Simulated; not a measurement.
# fcc Cu(111) / hcp Ru(0001) interface, two mixed layers, 2x2: specific resistance, part 2 of 2

Aim: the specific resistance of the fcc Cu(111) / hcp Ru(0001) interface, two mixed layers, 2x2. Experiment: current-perpendicular-to-plane resistances of sputtered multilayers at 4.2 K give 2AR = 2.2 fΩ m² (J. Bass, CPP magnetoresistance of magnetic multilayers: a critical review, arXiv:1511.07387 (2015), Table 10). Those interfaces are textured, rough and intermixed over some layers.

unnamed code; plane-wave DFT, PBE, PAW files; ballistic transport by layer matching (Landauer), zero bias; PAW set soft_1.

So far: Starting point; Transmission: mixed layers, first draw.

**2. Transmission: mixed layers, first draw (continued)**

Electrostatic potential energy in the ca plane at fractional y = 0.000, with atoms of Cu and Ru within 0.2 Å of it. With pseudopotentials it is smooth inside the atoms' cores, unlike the true potential.

Ten even steps from '0' (-58 eV) to '9' (23 eV), each cell a mean:
```
99999999984115999999999999621379999999500048
99999999997568999999988899865799988899853479
77899878999999997789876789999999875789988899
77899768999999997789865689999999865689999999
88999889998779998899987899866799977899976689
99999999985336999999999998510279999999720159
99999999973005899999999998300059999999500038
99999999984115999999999998400169999999510048
99999999997558999999999999743589988899853479
77899878999999997789987899988899876799988899
77899768999999997789987799999999865689999999
88999889998789998899988899987899977899976789
99999999985336999999999999732589999999720159
99999999973004899999999999510279999999500038
```
Columns run along c (16.0 Å, from fractional 0.20 to 0.55 of the cell; values clipped at the 3rd and 97th percentile), rows up along a (5.3 Å). Atoms in or near the plane, at fractional coordinates: Cu at (0.29, 0.00), Cu at (0.29, 0.50), Cu at (0.42, 0.00), Ru at (0.42, 0.50), Ru at (0.52, 0.00), Ru at (0.52, 0.50).

Over the solved energies the transmission per spin lies between 1.51 and 1.55, out of 3.48 channels of the lead on average (up to 3.48).

**3. Resistance: mixed layers, first draw**

This step: plane-wave DFT, PBE, PAW files; ballistic transport by layer matching (Landauer), zero bias; specific resistance of one interface, 1/T less the mean of the leads' 1/N; PAW set soft_1.

This step gave:

| Quantity | Value |
| --- | --- |
| area resistance | 1.280 fΩ m² |
| T over the leads' mean channel count | 0.3487 |
| twice the interface resistance (2AR, or 2AR* for magnets) | 2.560 fΩ m² |

Twice the interface resistance is 2.56 fΩ m² here, against 2.2 measured.

By hand, with T and the leads' channels N averaged over the energies near the Fermi level: RA = A (h/2e²)(1/T − ½[1/N₁ + 1/N₂]) = 23.98×10⁻²⁰ m² × 12 906 Ω × (1/1.536 − ½[1/3.479 + 1/5.328]) = 1.28 fΩ m².

**4. Transmission: mixed layers, second draw, draw 5**

A second random filling shows the spread between draws.

This step: plane-wave DFT, PBE, PAW files; ballistic transport by layer matching (Landauer), zero bias; PAW set soft_1.

System of this step: fcc Cu(111) / hcp Ru(0001) interface, two mixed layers, 2x2. The cell holds 84 atoms: 36 Cu and 48 Ru. Its edges and angles: a = 5.262 Å, b = 5.262 Å, c = 44.904 Å, α = 90.0°, β = 90.0°, γ = 120.0°. It derives from Cu and Ru. Regions: Cu, 36 atoms (34 Cu and 2 Ru); Ru, 48 atoms (2 Cu and 46 Ru). The structure's axis is c.

input.yaml

```yaml
crystal:
  lattice:
    - [5.2619627297, 0.0, 0.0]
    - [-2.6309813649, 4.5569933977, 0.0]
    - [0.0, 0.0, 44.9041155987]
  atoms:
    - { symbol: Cu, position: [0.0, 0.0, 0.0222696737] }
    - { symbol: Cu, position: [0.0, 0.5, 0.0222696737] }
    - { symbol: Cu, position: [0.5, 0.0, 0.0222696737] }
    - { symbol: Cu, position: [0.5, 0.5, 0.0222696737] }
    - { symbol: Cu, position: [0.1666666667, 0.3333333333, 0.0661427587] }
    - { symbol: Cu, position: [0.1666666667, 0.8333333333, 0.0661427587] }
    - { symbol: Cu, position: [0.6666666667, 0.3333333333, 0.0661427587] }
    - { symbol: Cu, position: [0.6666666667, 0.8333333333, 0.0661427587] }
    - { symbol: Cu, position: [0.3333333333, 0.1666666667, 0.1100158438] }
    - { symbol: Cu, position: [0.3333333333, 0.6666666667, 0.1100158438] }
    - { symbol: Cu, position: [0.8333333333, 0.1666666667, 0.1100158438] }
    - { symbol: Cu, position: [0.8333333333, 0.6666666667, 0.1100158438] }
    - { symbol: Cu, position: [0.0, 0.0, 0.1538889288] }
    - { symbol: Cu, position: [0.0, 0.5, 0.1538889288] }
    - { symbol: Cu, position: [0.5, 0.0, 0.1538889288] }
    - { symbol: Cu, position: [0.5, 0.5, 0.1538889288] }
    - { symbol: Cu, position: [0.1666666667, 0.3333333333, 0.1977620139] }
    - { symbol: Cu, position: [0.1666666667, 0.8333333333, 0.1977620139] }
    - { symbol: Cu, position: [0.6666666667, 0.3333333333, 0.1977620139] }
    - { symbol: Cu, position: [0.6666666667, 0.8333333333, 0.1977620139] }
    - { symbol: Cu, position: [0.3333333333, 0.1666666667, 0.241635099] }
    - { symbol: Cu, position: [0.3333333333, 0.6666666667, 0.241635099] }
    - { symbol: Cu, position: [0.8333333333, 0.1666666667, 0.241635099] }
    - { symbol: Cu, position: [0.8333333333, 0.6666666667, 0.241635099] }
    - { symbol: Cu, position: [0.0, 0.0, 0.285508184] }
    - { symbol: Cu, position: [0.0, 0.5, 0.285508184] }
    - { symbol: Cu, position: [0.5, 0.0, 0.285508184] }
    - { symbol: Cu, position: [0.5, 0.5, 0.285508184] }
    - { symbol: Cu, position: [0.1666666667, 0.3333333333, 0.3293812691] }
    - { symbol: Cu, position: [0.1666666667, 0.8333333333, 0.3293812691] }
    - { symbol: Cu, position: [0.6666666667, 0.3333333333, 0.3293812691] }
    - { symbol: Cu, position: [0.6666666667, 0.8333333333, 0.3293812691] }
    - { symbol: Cu, position: [0.3333333333, 0.1666666667, 0.3732543541] }
    - { symbol: Ru, position: [0.3333333333, 0.6666666667, 0.3732543541] }
    - { symbol: Ru, position: [0.8333333333, 0.1666666667, 0.3732543541] }
    - { symbol: Cu, position: [0.8333333333, 0.6666666667, 0.3732543541] }
    - { symbol: Cu, position: [0.0, 0.0, 0.4204051564] }
    - { symbol: Ru, position: [0.0, 0.5, 0.4204051564] }
    - { symbol: Ru, position: [0.5, 0.0, 0.4204051564] }
    - { symbol: Cu, position: [0.5, 0.5, 0.4204051564] }
    - { symbol: Ru, position: [0.3333333333, 0.1666666667, 0.470833676] }
    - { symbol: Ru, position: [0.3333333333, 0.6666666667, 0.470833676] }
    - { symbol: Ru, position: [0.8333333333, 0.1666666667, 0.470833676] }
    - { symbol: Ru, position: [0.8333333333, 0.6666666667, 0.470833676] }
    - { symbol: Ru, position: [0.0, 0.0, 0.5212621955] }
    - { symbol: Ru, position: [0.0, 0.5, 0.5212621955] }
    - { symbol: Ru, position: [0.5, 0.0, 0.5212621955] }
    - { symbol: Ru, position: [0.5, 0.5, 0.5212621955] }
    - { symbol: Ru, position: [0.3333333333, 0.1666666667, 0.571690715] }
    - { symbol: Ru, position: [0.3333333333, 0.6666666667, 0.571690715] }
    - { symbol: Ru, position: [0.8333333333, 0.1666666667, 0.571690715] }
    - { symbol: Ru, position: [0.8333333333, 0.6666666667, 0.571690715] }
    - { symbol: Ru, position: [0.0, 0.0, 0.6221192346] }
    - { symbol: Ru, position: [0.0, 0.5, 0.6221192346] }
    - { symbol: Ru, position: [0.5, 0.0, 0.6221192346] }
    - { symbol: Ru, position: [0.5, 0.5, 0.6221192346] }
    - { symbol: Ru, position: [0.3333333333, 0.1666666667, 0.6725477541] }
    - { symbol: Ru, position: [0.3333333333, 0.6666666667, 0.6725477541] }
    - { symbol: Ru, position: [0.8333333333, 0.1666666667, 0.6725477541] }
    - { symbol: Ru, position: [0.8333333333, 0.6666666667, 0.6725477541] }
    - { symbol: Ru, position: [0.0, 0.0, 0.7229762737] }
    - { symbol: Ru, position: [0.0, 0.5, 0.7229762737] }
    - { symbol: Ru, position: [0.5, 0.0, 0.7229762737] }
    - { symbol: Ru, position: [0.5, 0.5, 0.7229762737] }
    - { symbol: Ru, position: [0.3333333333, 0.1666666667, 0.7734047932] }
    - { symbol: Ru, position: [0.3333333333, 0.6666666667, 0.7734047932] }
    - { symbol: Ru, position: [0.8333333333, 0.1666666667, 0.7734047932] }
    - { symbol: Ru, position: [0.8333333333, 0.6666666667, 0.7734047932] }
    - { symbol: Ru, position: [0.0, 0.0, 0.8238333127] }
    - { symbol: Ru, position: [0.0, 0.5, 0.8238333127] }
    - { symbol: Ru, position: [0.5, 0.0, 0.8238333127] }
    - { symbol: Ru, position: [0.5, 0.5, 0.8238333127] }
    - { symbol: Ru, position: [0.3333333333, 0.1666666667, 0.8742618323] }
    - { symbol: Ru, position: [0.3333333333, 0.6666666667, 0.8742618323] }
    - { symbol: Ru, position: [0.8333333333, 0.1666666667, 0.8742618323] }
    - { symbol: Ru, position: [0.8333333333, 0.6666666667, 0.8742618323] }
    - { symbol: Ru, position: [0.0, 0.0, 0.9246903518] }
    - { symbol: Ru, position: [0.0, 0.5, 0.9246903518] }
    - { symbol: Ru, position: [0.5, 0.0, 0.9246903518] }
    - { symbol: Ru, position: [0.5, 0.5, 0.9246903518] }
    - { symbol: Ru, position: [0.3333333333, 0.1666666667, 0.9751188714] }
    - { symbol: Ru, position: [0.3333333333, 0.6666666667, 0.9751188714] }
    - { symbol: Ru, position: [0.8333333333, 0.1666666667, 0.9751188714] }
    - { symbol: Ru, position: [0.8333333333, 0.6666666667, 0.9751188714] }
kpoints:
  mp_grid: { grid: [5, 5, 1] }
hamiltonian:
  xc: pbe
  pseudopotentials: { kind: paw, paw: { folder: soft_1 } }
scf:
  occupations: { method: fermi_dirac, width: 0.1 }
output:
  transmission:
    leads: [[12, 16], [60, 68]]
    kmesh: [16, 16]
    e_range: [-0.06, 0.06]
    de: 0.04
  write_potential: true
  write_density: true
  volumetric_format: npy
```

On the command line:

```console
> dft run input.yaml --threads 4 --pin off --max-ram 15360MiB --backend cpu --events-out ev --progress --plain --runs-dir out
```

Numbers of over 12 decimals in the logs are rounded to 6 here.

Log:

```text
[...]
Crystal: 84 atoms, lattice volume = 1076.744 Å³
Basis set: ecut = 420 eV, 21073 PW (Γ)
Bands: 872, of which v1, the nominal top of the filled ones, is band 726 counted from 1 (725 counted from 0)
Symmetry: 4 space group operations
[...]
k-points: 9 of 25 (time reversal used)
[...]
SCF iter   1: F=—  HF=-520730.019914 eV  |F-HF|=—  |Δ(HF+E_count)|=         —  Δρ=1.59e-1  dr2=1.52e3  ethr=3.10e-3  ⟨swp⟩=4.8  Hψ=23089  notcnv=0  defer=63
[...]
SCF iter  19: F=-520676.861563 eV  HF=-520676.861563 eV  |F-HF|=2.86e-8  |Δ(HF+E_count)|=   2.85e-9  Δρ=4.26e-7  dr2=2.69e-8  ethr=6.89e-12  ⟨swp⟩=2.0  Hψ=14308  notcnv=0
SCF 1 converged in 19 iterations: F = -520676.861563 eV  dr2 = 2.69e-8
[...]
transmission: 365 of 3650 steps passed
transmission: 731 of 3650 steps passed
[...]
transmission: 3650 of 3650 steps passed
SCF converged after 19 iterations
Free energy (F): -520676.861563 eV
[...]
Internal energy: -520674.663798 eV  (E = F + TS)
E sigma→0 (E₀):  -520675.762680 eV
Entropy (-TS):   -2.197764 eV (-26.164 meV/atom)
Fermi energy:    20.564494 eV
[...]
--- Band table (eV; the first three rows and the last of 9) ---
  k-point 0: bands = [... 722 lower, 21.1298, 21.1298, 21.1606, 21.2089, 21.2417, 21.2991, 21.3250, 21.3552, ... 142 higher]
  k-point 1: bands = [... 722 lower, 20.7728, 20.8028, 20.8339, 20.9035, 20.9205, 20.9627, 20.9690, 21.0066, ... 142 higher]
  k-point 2: bands = [... 722 lower, 20.2764, 20.3220, 20.3525, 20.3705, 20.4010, 20.4032, 20.4454, 20.4477, ... 142 higher]
  k-point 8: bands = [... 722 lower, 20.3030, 20.3421, 20.3515, 20.3575, 20.3741, 20.3982, 20.4123, 20.4433, ... 142 higher]
--- Transmission ---
  basis      : 211 plane waves across, 50 finite elements along
  points     : 73, standing for a mesh of 16 x 16
[...]
channels       : 3.480469e0 a spin
[...]
channels       : 5.390625e0 a spin
[...]
junction   : crystal 0 to crystal 1, 8.59 to 30.63 Å
    transmission   : 1.477961e0 a spin
[...]
```

It took 30 min on 4 threads of Arm Neoverse V1, shared host; peak memory 7.7 GiB.

This step gave:

| Property | Result |
| --- | --- |
| free energy | -520676.8616 eV |
| energy at zero smearing | -520675.7627 eV |
| Fermi energy | 20.56 eV |
| transmission per spin nearest the Fermi level | 1.478 |
| open channels per spin nearest the Fermi level | 3.480 |
| open channels per spin, upper lead | 5.391 |
| step of the lead's potential | 5 meV |
| step of the upper lead's potential | 6.4 meV |

Per spin. Table of transmission, zone mean by energy, zero at the Fermi level:

```tsv
energy (eV)	transmission, zone mean
-0.0600	1.51
-0.0200	1.48
0.0200	1.49
0.0600	1.46
```

Over the solved energies the transmission per spin lies between 1.46 and 1.51, out of 3.48 channels of the lead on average (up to 3.48).

**5. Resistance: mixed layers, second draw**

This step: plane-wave DFT, PBE, PAW files; ballistic transport by layer matching (Landauer), zero bias; specific resistance of one interface, 1/T less the mean of the leads' 1/N; PAW set soft_1.

This step gave:

```
area resistance                                           : 1.347 fΩ m²
T over the leads' mean channel count                      : 0.3373
twice the interface resistance (2AR, or 2AR* for magnets) : 2.694 fΩ m²
```

Twice the interface resistance is 2.69 fΩ m² here, against 2.56 in the first run; 33.7 % of the two leads' mean channel count pass, 34.9 % before.

**6. Results**

```json
{
 "2AR, mixed layers, first draw": "2.56 fΩ m²",
 "2AR, mixed layers, second draw": "2.69 fΩ m²",
 "twice the interface resistance (2AR, or 2AR* for magnets), measured": "2.2 fΩ m² at 4.2 K (measured, sputtered multilayers; J. Bass, CPP magnetoresistance of magnetic multilayers: a critical review, arXiv:1511.07387 (2015), Table 10)"
}
```

**Reading.** One interface gives 2AR = 2.56 fΩ m² (mixed layers, first draw). The two draws give 2.6 and 2.7 fΩ m². Against the measured 2.2 fΩ m², mixed layers, first draw gives 2.56, a ratio of 1.2: good agreement. The formula assumes diffuse scattering between interfaces; layers sit on ideal sites at each metal's own atomic volume.

[Logs are printed without paths, hosts, clocks, repeated set-up lines and the standing remarks that a program may print on its own settings, such as how far it seeks lower states.]

[Hosts, paths, dates, database ids (printed as entryN), source tags and the programs' standing remarks are cut or masked in the printed files.]
